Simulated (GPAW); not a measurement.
Entries from a set of simulations; values are calculated unless marked as measured. Some values are withheld and marked by numbers in brackets.

## A GW chain in GPAW: SrGaSiH (P3m1)

The structure is trigonal, space group P3m1 (No. 156). The conventional cell has a = 4.188 Å, b = 4.188 Å, c = 5.003 Å, α = 90.00°, β = 90.00°, γ = 120.00°. Sr has 3 H at 2.47 Å and 3 Si at 3.28 Å and 3 Ga at 3.31 Å nearest. Ga has 1 H at 1.77 Å and 3 Si at 2.47 Å nearest. Nearest to Si lie 3 Ga at 2.47 Å and 3 Sr at 3.28 Å and 3 H at 3.33 Å. Nearest to H lie 1 Ga at 1.77 Å and 3 Sr at 2.47 Å. Farther neighbours are not listed.

```
method                               : DFT, LDA, plane waves, PAW (and 1 further level or step)
program                              : GPAW 26.7.0
settings of one run                  : cutoff 600 eV, GPAW PAW setups 1.2.1 data release, 3×3×2 k-mesh, nbands 265
cost                                 : 4 runs, 84 s in all on 4 MPI ranks of AMD EPYC 7R43, shared host (the runs of this entry)
notes                                : The cell and positions come from the Crystallography Open Database and are kept as given unless a step says otherwise. Limits: no spin-orbit coupling. Only 3 of the mesh’s irreducible points were corrected, so a valley elsewhere could overtake. Bands and cutoff are finite, so the gap is not at the basis limit. The miss can reach some tenths of an eV and take either sign; the mesh is an error of its own. The 3×3×2 mesh is coarse for this cell, which bears on the long-range parts of exchange and screening.
LDA gap                              : [2]
G0W0 gap on the mesh                 : 1.27 eV
G0W0 gap over the zone (rigid shift) : [1]
GW settings                          : 3×3×2 mesh, 118 bands, screening to 78 eV, Godby-Needs plasmon pole
known limits                         : not at the basis limit; no spin-orbit coupling; coarse k mesh
```

Fill in the bracketed values.

[1] G0W0 gap over the zone (rigid shift) (SrGaSiH): 0.93 eV. The mesh misses the band edges by 0.34 eV in all; a rigid shift gives 0.93 eV for the zone.
[2] LDA gap (SrGaSiH): 0.35 eV, indirect. A denser mesh or path gives a starting gap of 0.35 eV: the GW mesh misses a band edge, so its gaps are not the fundamental one.

[Paths, hosts, dates, memory and timing lines, banners, echoed tables and standing remarks are left out of the program output.]

[Logs are printed without paths, hosts, clocks, repeated set-up lines and the standing remarks that a program may print on its own settings, such as how far it seeks lower states.]

[Runs of the session that timed out or met a known fault of the program may be left out.]

[Hosts, paths, dates, database ids (printed as entryN), source tags and the programs' standing remarks are cut or masked in the printed files.]
